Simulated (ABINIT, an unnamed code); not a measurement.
## A GW chain in ABINIT: K2Se (Fm-3m)

Wanted: ground state, empty states, screening and self-energy for K2Se (Fm-3m).

Program: ABINIT 10.8.3. Level of theory: LDA and many-body steps on it, plane waves. Results are calculated unless marked as measured.

Report form: the programs' logs are mostly left out.

**1. The structure**

It takes space group Fm-3m (No. 225, cubic). Conventional cell: a = 7.676 Å, b = 7.676 Å, c = 7.676 Å, α = 90.00°, β = 90.00°, γ = 90.00°. K has 4 Se at 3.32 Å nearest. Nearest to Se lie 8 K at 3.32 Å. Farther neighbours and most contacts between anions are not listed.

The cell and positions come from the Crystallography Open Database and are kept as given unless a step says otherwise.

**2. Ground state**

This step: ABINIT 10.8.3; DFT, LDA, plane waves, norm-conserving pseudopotentials.

The ground-state density comes first.

Input file run.abi:

```
acell 3*1.0 Angstrom
rprim 
  -0.000000000000 3.838000000000 3.838000000000
  3.838000000000 -0.000000000000 3.838000000000
  3.838000000000 3.838000000000 -0.000000000000
ntypat 2
znucl 19 34
natom 3
typat 1 1 2
xred 
  0.250000000000 0.250000000000 0.250000000000
  0.750000000000 0.750000000000 0.750000000000
  0.000000000000 0.000000000000 0.000000000000
pp_dirpath "pseudos"
pseudos "K.upf, Se.upf"
ecut 48
ngkpt 6 6 6
nshiftk 1
shiftk 0 0 0
kptopt 1
chksymbreak 0
nband 26
occopt 1
tolvrs 1e-10
nstep 60
prtwf 0
optforces 0
optstress 0
indata_prefix "in"
outdata_prefix "out"
tmpdata_prefix "tmp"
```

Started as:

```console
OMP_NUM_THREADS=1 mpirun -n 4 abinit run.abi > log
```

Elapsed: 53 s, on 4 MPI ranks of Intel Xeon Platinum 8488C (Sapphire Rapids), shared host; peak memory 0.6 GiB; 3.5 min of CPU time.

This step gave:

```yaml
total_energy: -10923.8419 eV
gap: 1.896 eV
k_of_the_valence_top: 0.5, 0.5, 0
k_of_the_conduction_bottom: 0, 0, 0
least_direct_gap: 2.037 eV
```

The gap is indirect, with the least direct gap 0.14 eV higher.

**3. Bands along the symmetry lines**

Levels along a band path, at the cheap level, show where the edges lie and whether the meshes to come will hold them.

Input file run.abi:

```
acell 3*1.0 Angstrom
rprim 
  -0.000000000000 3.838000000000 3.838000000000
  3.838000000000 -0.000000000000 3.838000000000
  3.838000000000 3.838000000000 -0.000000000000
ntypat 2
znucl 19 34
natom 3
typat 1 1 2
xred 
  0.250000000000 0.250000000000 0.250000000000
  0.750000000000 0.750000000000 0.750000000000
  0.000000000000 0.000000000000 0.000000000000
pp_dirpath "pseudos"
pseudos "K.upf, Se.upf"
ecut 48
iscf -2
irdden 1
kptopt 0
nkpt 50
kpt 
  0.00000000 0.00000000 0.00000000
  0.06250000 0.00000000 0.06250000
  0.12500000 0.00000000 0.12500000
  0.18750000 0.00000000 0.18750000
  0.25000000 0.00000000 0.25000000
  0.31250000 0.00000000 0.31250000
  0.37500000 0.00000000 0.37500000
  0.43750000 0.00000000 0.43750000
  0.50000000 0.00000000 0.50000000
  0.51562500 0.03125000 0.51562500
  0.53125000 0.06250000 0.53125000
  0.54687500 0.09375000 0.54687500
  0.56250000 0.12500000 0.56250000
  0.57812500 0.15625000 0.57812500
  0.59375000 0.18750000 0.59375000
  0.60937500 0.21875000 0.60937500
  0.62500000 0.25000000 0.62500000
  0.37500000 0.37500000 0.75000000
  0.32812500 0.32812500 0.65625000
  0.28125000 0.28125000 0.56250000
  0.23437500 0.23437500 0.46875000
  0.18750000 0.18750000 0.37500000
  0.14062500 0.14062500 0.28125000
  0.09375000 0.09375000 0.18750000
  0.04687500 0.04687500 0.09375000
  0.00000000 0.00000000 0.00000000
  0.06250000 0.06250000 0.06250000
  0.12500000 0.12500000 0.12500000
  0.18750000 0.18750000 0.18750000
  0.25000000 0.25000000 0.25000000
  0.31250000 0.31250000 0.31250000
  0.37500000 0.37500000 0.37500000
  0.43750000 0.43750000 0.43750000
  0.50000000 0.50000000 0.50000000
  0.50000000 0.46875000 0.53125000
  0.50000000 0.43750000 0.56250000
  0.50000000 0.40625000 0.59375000
  0.50000000 0.37500000 0.62500000
  0.50000000 0.34375000 0.65625000
  0.50000000 0.31250000 0.68750000
  0.50000000 0.28125000 0.71875000
  0.50000000 0.25000000 0.75000000
  0.50000000 0.21875000 0.71875000
  0.50000000 0.18750000 0.68750000
  0.50000000 0.15625000 0.65625000
  0.50000000 0.12500000 0.62500000
  0.50000000 0.09375000 0.59375000
  0.50000000 0.06250000 0.56250000
  0.50000000 0.03125000 0.53125000
  0.50000000 0.00000000 0.50000000
istwfk *1
nband 28
nbdbuf 2
tolwfr 1e-08
nstep 40
prtwf 0
prtvol 0
indata_prefix "in"
outdata_prefix "out"
tmpdata_prefix "tmp"
```

It took 1.9 min on 4 MPI ranks; peak memory 0.64 GiB.

This step gave:

```
gap                        : 1.896 eV
k of the valence top       : 0.5, 0, 0.5
k of the conduction bottom : 0, 0, 0
least direct gap           : 2.037 eV
```

The gap is 1.896 eV, as in the run before at this level.

Electronic bands along the path, in eV, zero at the top of the highest filled band:

| point | band 18 | band 19 | band 20 | band 21 | band 22 | band 23 | band 24 | band 25 |
| --- | --- | --- | --- | --- | --- | --- | --- | --- |
| Γ | -10.10 | -0.14 | -0.14 | -0.14 | 1.90 | 5.16 | 5.16 | 7.16 |
| halfway | -9.99 | -0.61 | -0.07 | -0.07 | 3.28 | 4.61 | 5.58 | 5.84 |
| X | -9.89 | -0.80 | 0.00 | 0.00 | 3.19 | 4.74 | 6.21 | 6.33 |
| halfway | -9.89 | -0.75 | -0.07 | 0.00 | 3.25 | 4.82 | 6.17 | 6.23 |
| U | -9.89 | -0.60 | -0.24 | 0.00 | 3.44 | 4.94 | 5.93 | 6.21 |
| jump to K | -9.89 | -0.60 | -0.24 | 0.00 | 3.44 | 4.94 | 5.93 | 6.21 |
| halfway | -9.98 | -0.55 | -0.14 | -0.07 | 3.39 | 4.97 | 5.18 | 6.27 |
| Γ | -10.10 | -0.14 | -0.14 | -0.14 | 1.90 | 5.16 | 5.16 | 7.16 |
| halfway | -10.01 | -0.52 | -0.09 | -0.09 | 3.00 | 5.21 | 5.21 | 6.00 |
| L | -9.93 | -0.70 | -0.03 | -0.03 | 4.27 | 4.51 | 5.37 | 5.37 |
| halfway | -9.91 | -0.57 | -0.24 | -0.02 | 3.83 | 4.84 | 5.55 | 5.69 |
| W | -9.89 | -0.42 | -0.42 | -0.02 | 3.43 | 5.34 | 5.34 | 6.14 |
| halfway | -9.89 | -0.70 | -0.13 | -0.01 | 3.30 | 4.90 | 5.92 | 6.41 |
| X | -9.89 | -0.80 | 0.00 | 0.00 | 3.19 | 4.74 | 6.21 | 6.33 |

**4. Empty states on the mesh, 2×2×2 mesh, 82 bands**

The sums over transitions need many empty states on a uniform mesh; this step solves for them.

Input file run.abi:

```
acell 3*1.0 Angstrom
rprim 
  -0.000000000000 3.838000000000 3.838000000000
  3.838000000000 -0.000000000000 3.838000000000
  3.838000000000 3.838000000000 -0.000000000000
ntypat 2
znucl 19 34
natom 3
typat 1 1 2
xred 
  0.250000000000 0.250000000000 0.250000000000
  0.750000000000 0.750000000000 0.750000000000
  0.000000000000 0.000000000000 0.000000000000
pp_dirpath "pseudos"
pseudos "K.upf, Se.upf"
ecut 48
ngkpt 2 2 2
nshiftk 1
shiftk 0 0 0
kptopt 1
chksymbreak 0
iscf -2
irdden 1
istwfk *1
nband 82
nbdbuf 6
tolwfr 1e-09
nstep 60
prtvol 0
indata_prefix "in"
outdata_prefix "out"
tmpdata_prefix "tmp"
```

Started as:

```console
OMP_NUM_THREADS=1 mpirun -n 3 abinit run.abi > log
```

Elapsed: 27 s, on 3 MPI ranks; peak memory 0.36 GiB.

This step gave:

- gap: 1.896 eV
- k of the valence top: 0.5, 0.5, 0
- k of the conduction bottom: 0, 0, 0
- least direct gap: 2.037 eV
- k points computed: 3
- lowest point of the top converged band, above the valence top: 30.59 eV

On this mesh the gap is 1.896 eV.

**5. Screening, 2×2×2 mesh, 76 bands, screening to 98 eV**

The RPA dielectric matrix is built and inverted for each q.

This step: RPA screening on LDA, plane waves, norm-conserving pseudopotentials.

run.abi: that of step 4 with these lines changed.

```diff
@@ -21,10 +21,11 @@
 chksymbreak 0
-iscf -2
-irdden 1
 istwfk *1
-nband 82
-nbdbuf 6
-tolwfr 1e-09
-nstep 60
-prtvol 0
+occopt 1
+irdwfk 1
+optdriver 3
+nband 76
+ecuteps 3.6
+inclvkb 2
+awtr 1
+symchi 1
 indata_prefix "in"
```

Started as:

```console
OMP_NUM_THREADS=1 mpirun -n 4 abinit run.abi > log
```

Elapsed: 14 s, on 4 MPI ranks; peak memory 1.3 GiB; 53 s of CPU time.

Numbers from this step:

| Quantity | Value |
| --- | --- |
| ε∞ with local fields, on this mesh, along the program's q direction | 4.527 |
| the same without local fields | 5.558 |
| plasma frequency | 22.63 eV |
| plane waves in the screening matrix | 259 |

Local fields lower ε∞ by 19 %. On a Γ-centred mesh this coarse the value itself is usually too large, while a short band sum pulls it down.

**6. Self-energy, 2×2×2 mesh, 76 bands, screening to 98 eV**

The self-energy is evaluated for the states that the input lists, and the levels follow from it, in one-shot runs by the linearised quasiparticle equation.

This step: G0W0 on LDA, plane waves, norm-conserving pseudopotentials.

run.abi: that of step 5 with these lines changed.

```diff
@@ -24,8 +24,17 @@
 irdwfk 1
-optdriver 3
+optdriver 4
 nband 76
+gwcalctyp 0
+ecutsigx 48
+symsigma 1
+nkptgw 2
+kptgw 
+  0.5000000000 0.5000000000 0.0000000000
+  0.0000000000 0.0000000000 0.0000000000
+bdgw 
+  20 23
+  19 24
 ecuteps 3.6
-inclvkb 2
-awtr 1
-symchi 1
+irdscr 1
+ppmodel 1
 indata_prefix "in"
```

It took 8.4 s on 4 MPI ranks; peak memory 1.2 GiB; 33 s of CPU time.

This step gave:

- G0W0 gap on the points computed: 3.057 eV
- starting gap on the mesh: 1.896 eV
- k of the valence top: 0.5, 0.5, 0
- k of the conduction bottom: 0, 0, 0
- Z at the valence top: 0.796
- Z at the conduction bottom: 0.837
- least direct G0W0 gap on the computed points: 3.172 eV

The gap on the mesh goes from 1.90 eV to 3.06 eV, a correction of +1.16 eV.

Limits: finite bands, cutoff and mesh; no spin-orbit coupling; coarse k mesh. v1 is the top filled band, c1 the lowest empty one. The levels before and after the correction (eV, zero at the valence-band top of each column):

|  | conduction bottom | valence top |
| --- | --- | --- |
| Kohn-Sham | 1.90 | 0.00 |
| G0W0 | 3.06 | 0.00 |

|  | level | energy (eV) |
| --- | --- | --- |
| Kohn-Sham | (0.5 0.5 0) v2-v1 | 0.000 |
| Kohn-Sham | (0.5 0.5 0) c1 | 3.187 |
| Kohn-Sham | (0.5 0.5 0) c2 | 4.740 |
| Kohn-Sham | Γ v3-v1 | -0.141 |
| Kohn-Sham | Γ c1 | 1.896 |
| Kohn-Sham | Γ c2-c3 | 5.157 |
| G0W0 | (0.5 0.5 0) v2-v1 | 0.000 |
| G0W0 | (0.5 0.5 0) c1 | 4.211 |
| G0W0 | (0.5 0.5 0) c2 | 6.506 |
| G0W0 | Γ v3-v1 | -0.115 |
| G0W0 | Γ c1 | 3.057 |
| G0W0 | Γ c2-c3 | 7.196 |

**7. Where the time went**

Times are wall times on the hardware named with each run, good to a factor of about two.

| step | time | share | memory (GiB) |
| --- | --- | --- | --- |
| ground state | 53 s | 25 % | 0.6 |
| bands along the symmetry lines | 1.9 min | 52 % | 0.64 |
| empty states on the mesh | 27 s | 13 % | 0.36 |
| screening | 14 s | 6 % | 1.3 |
| self-energy | 8.4 s | 4 % | 1.2 |

**8. Results**

| Item | Value |
| --- | --- |
| LDA gap | 1.90 eV, indirect |
| G0W0 gap on the mesh | 3.06 eV |
| GW settings | 2×2×2 mesh, 76 bands, screening to 98 eV, Godby-Needs plasmon pole |
| known limits | not at the basis limit; no spin-orbit coupling; coarse k mesh |

What this shows: G0W0 moves the gap on the mesh from 1.90 eV to 3.06 eV (+1.16 eV), with Z of 0.80 and 0.84 at the edges. Local fields lower the RPA ε∞ on this mesh from 5.56 to 4.53; a Γ-centred mesh this coarse tends to raise both, most where the direct gap is narrow, while a short band sum lowers them. Only 2 of the mesh's irreducible points were corrected, so a valley elsewhere could overtake. The dearest step here is «bands along the symmetry lines». Bands and cutoff are finite, so the gap is not at the basis limit. The miss can reach some tenths of an eV and take either sign; the mesh is an error of its own. In the G0W0 run levels were corrected at 2 k points alone, so a gap called «on the mesh» is the least over those, and an edge elsewhere would be missed. The 2×2×2 mesh is coarse for this cell, which bears on the long-range parts of exchange and screening. The many-body steps are scalar-relativistic: spin-orbit coupling is not in them.

[Paths, hosts, dates, memory and timing lines, banners, echoed tables and standing remarks are left out of the program output.]

[Logs are printed without paths, hosts, clocks, repeated set-up lines and the standing remarks that a program may print on its own settings, such as how far it seeks lower states.]

[Runs of the session that timed out or met a known fault of the program may be left out.]

[Hosts, paths, dates, database ids (printed as entryN), source tags and the programs' standing remarks are cut or masked in the printed files.]

[G0W0 gaps are taken among the corrected bands and points alone; a level outside them can change the order at an edge.]

[Where the unnamed code stands beside ABINIT at settings called matched, ABINIT's density can come from a denser mesh and the files from another edition; pairs whose starting gaps differed by over 0.03 eV were left out, so agreement reads better than it is.]
